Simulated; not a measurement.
# Decaying states in the gap of HCl, part 2 of 2

Wanted: the complex bands of HCl across its gap.

PBE DFT, plane waves, PAW files (the session's first sound run).

So far, gap on path (eV): step 2 (the bulk crystal and its band edges) 5.15; step 7 (band edges under strain, k-mesh 10×10×10, strain -0.02) 5.29; step 9 (band edges under strain, k-mesh 10×10×10, strain 0.02) 5.01.

## (10) Complex bands under strain, strain 0.02

This step: PBE DFT, plane waves, PAW files; complex bands by layer matching along the plane's normal.

input.yaml

```yaml
crystal:
  lattice:
    - [4.250738, 0.0, 0.0]
    - [0.0, 5.748362, 0.0]
    - [2.125369, 2.874181, 2.21534208]
  atoms:
    - { symbol: H, position: [0.313476, 0.313476, 0.373048] }
    - { symbol: Cl, position: [0.018524, 0.018524, 0.962952] }
kpoints:
  mp_grid: { grid: [10, 10, 10] }
scf:
  occupations: { method: fixed }
hamiltonian:
  xc: pbe
output:
  eigenvalues: true
  transmission:
    leads: [[0, 0]]
    kpoints: [[0.0, 0.0], [0.5, 0.0]]
    e_range: [-1.0, 6.01]
    de: 0.14
```

On the command line:

```
dft run input.yaml --threads 2 --pin off --max-ram 4096MiB --backend cpu --events-out ev --progress --plain --runs-dir out
```

It took 23 s on 2 threads of Intel Xeon Platinum 8488C (Sapphire Rapids), shared host; peak memory 0.55 GiB.

This step gave:

- level to which the leads are filled: 2.504 eV from the Fermi level
- decay constant at the filling level, zone centre: 0.4636 Å⁻¹
- decay constant at the filling level, slowest listed point: 0.4636 Å⁻¹

K parallel (0, 0); values up to 1.5 1/Å, a degenerate pair printed once or twice; energies at which all values exceed this have no row. The Im kz of the slowest decaying states by energy, zero at the highest filled level on the SCF mesh:

```csv
energy (eV),decay 1 (Å⁻¹),decay 2 (Å⁻¹),decay 3 (Å⁻¹),decay 4 (Å⁻¹)
-1.00,0.241,0.557,0.594,0.799
-0.72,0.561,0.596,0.638,1.16
-0.44,0.312,0.562,0.596,1.08
-0.16,0.562,0.594,0.945,1.20
-0.02,0.0599,0.560,0.592,0.815
0.12,0.397,0.559,0.590,0.676
0.40,0.554,0.585,0.733,0.833
0.68,0.548,0.579,0.908,0.909
0.96,0.540,0.571,0.942,0.955
1.24,0.530,0.561,0.964,0.987
1.52,0.519,0.550,0.979,1.01
1.80,0.505,0.537,0.989,1.02
2.08,0.490,0.523,0.995,1.03
2.36,0.473,0.508,0.997,1.04
2.64,0.454,0.490,0.997,1.04
2.92,0.432,0.471,0.994,1.05
3.20,0.407,0.450,0.990,1.04
3.48,0.379,0.426,0.983,1.04
3.76,0.347,0.399,0.975,1.04
4.04,0.309,0.369,0.966,1.03
4.32,0.264,0.334,0.955,1.02
4.60,0.206,0.293,0.943,1.01
4.88,0.116,0.242,0.929,1.00
5.16,0.175,0.915,0.990,1.01
5.44,0.0294,0.899,0.970,0.977
5.72,0.881,0.932,0.963,1.02
6.00,0.863,0.891,0.949,0.980
```

K parallel (0.5, 0); values up to 1.5 1/Å, a degenerate pair printed once or twice; energies at which all values exceed this have no row. Table of Im kz of the slowest decaying states by energy, zero at the highest filled level on the SCF mesh:

```csv
energy (eV),decay 1 (Å⁻¹),decay 2 (Å⁻¹),decay 3 (Å⁻¹)
-1.00,0.467,0.753,0.840
-0.72,0.679,0.681,-
-0.58,0.175,0.539,0.660
-0.30,0.377,0.555,0.638
-0.02,0.625,0.668,0.676
0.26,0.616,0.743,0.774
0.40,0.612,0.767,0.807
0.68,0.604,0.801,0.855
0.96,0.595,0.825,0.886
1.24,0.585,0.840,0.908
1.38,0.580,0.846,0.916
1.66,0.569,0.853,0.927
1.94,0.556,0.856,0.935
2.08,0.549,0.857,0.937
2.36,0.535,0.855,0.939
2.64,0.519,0.851,0.938
2.92,0.502,0.845,0.934
3.06,0.492,0.841,0.932
3.34,0.472,0.831,0.926
3.62,0.450,0.820,0.918
3.76,0.438,0.814,0.913
4.04,0.412,0.799,0.902
4.32,0.383,0.784,0.890
4.60,0.350,0.766,0.876
4.74,0.331,0.756,0.869
5.02,0.290,0.736,0.853
5.30,0.239,0.713,0.836
5.58,0.170,0.688,0.817
5.72,0.120,0.675,0.807
6.00,0.647,0.786,-
```

At the listed wavevectors the last open channel is at -0.02 eV and the next at +5.02 eV on the grid. At +2.50 eV, the grid energy nearest the filling level (the middle of the gap on the SCF mesh), the slowest state at the listed wavevectors decays with κ = 0.464 Å⁻¹, its amplitude falling by e over 2.2 Å; the first such run, plane (001), gave 0.462 Å⁻¹.

## (11) A check of the settings

This step: PBE DFT, plane waves, PAW files; complex bands by layer matching along the plane's normal; changed: scf.mixing.preconditioner = "ldos".

This run repeats an earlier one, its twin (the complex run, plane (001)), with one setting changed (scf.mixing.preconditioner; files written aside). It is meant to test whether the numerical route changes the result or only the time. Where the input is shown as a difference, that is against the step before, not the twin.

Edit input.yaml of step 10 so:

```diff
@@ -4,3 +4,3 @@
     - [0.0, 5.748362, 0.0]
-    - [2.125369, 2.874181, 2.21534208]
+    - [2.125369, 2.874181, 2.171904]
   atoms:
@@ -12,2 +12,3 @@
   occupations: { method: fixed }
+  mixing: { preconditioner: ldos }
 hamiltonian:
@@ -19,3 +20,3 @@
     kpoints: [[0.0, 0.0], [0.5, 0.0]]
-    e_range: [-1.0, 6.01]
+    e_range: [-1.0, 6.15]
     de: 0.14
```

Wall time 0.02 s (2 threads); peak memory 0.05 GiB.

The input was rejected at the start.

The program's message: “Error: inconsistent input (scf.mixing.preconditioner, scf.occupations.method): ldos needs the smeared local DOS at the Fermi level to build its model. With no smearing kernel (method: fixed, a smearin …”

## (12) The same cell, other settings

This step: PBE DFT, plane waves, PAW files; complex bands by layer matching along the plane's normal; changed: output.transmission.bias = [0.5], scf.max_iter = 75.

This run repeats an earlier one, its twin (the complex run, plane (001)), with two settings changed (scf.max_iter, output.transmission.bias; files written aside). The setting was drawn as a possible misstep, on purpose. Where the input is shown as a difference, that is against the step before, not the twin.

Edit input.yaml of step 11 so:

```diff
@@ -12,3 +12,3 @@
   occupations: { method: fixed }
-  mixing: { preconditioner: ldos }
+  max_iter: 75
 hamiltonian:
@@ -22 +22,2 @@
     de: 0.14
+    bias: [0.5]
```

Elapsed: 0.06 s, on 2 threads; peak memory 0.05 GiB.

The input was rejected at the start.

The program's message: “Error: YAML parse error: error: line 23 column 5: unknown field `bias`, expected one of leads, temperature, e_range, de, kmesh, mesh_tolerance, kpoints, reduced_basis”

The change that led to it: output.transmission.bias = [0.5].

## (13) What came out

```yaml
band_gap: 5.15 eV
least_decay_constant_at_mid_gap_normal_to_001: 0.462 Å⁻¹
least_decay_constant_at_mid_gap_normal_to_010: 0.504 Å⁻¹
least_decay_constant_at_mid_gap_normal_to_100: 0.494 Å⁻¹
least_decay_constant_on_a_mesh_normal_to_001: 0.466 Å⁻¹
least_decay_constant_strain_minus_0p02: 0.472 Å⁻¹
least_decay_constant_strain_plus_0p02: 0.464 Å⁻¹
```

What this shows: With PBE, the slowest decay at the wavevectors tried is κ = 0.462 Å⁻¹, normal to (001). Through such a film the transmission near mid-gap falls as exp(−2κd), a factor of ten every 2.5 Å. The directions tried decay at nearly the same rate. A free electron under a barrier of half the gap would need a mass of 0.32 mₑ to decay at this rate. A semilocal functional narrows gaps, so real decay constants are likely larger.

[Logs are printed without paths, hosts, clocks, repeated set-up lines and the standing remarks that a program may print on its own settings, such as how far it seeks lower states.]

[Hosts, paths, dates, database ids (printed as entryN), source tags and the programs' standing remarks are cut or masked in the printed files.]
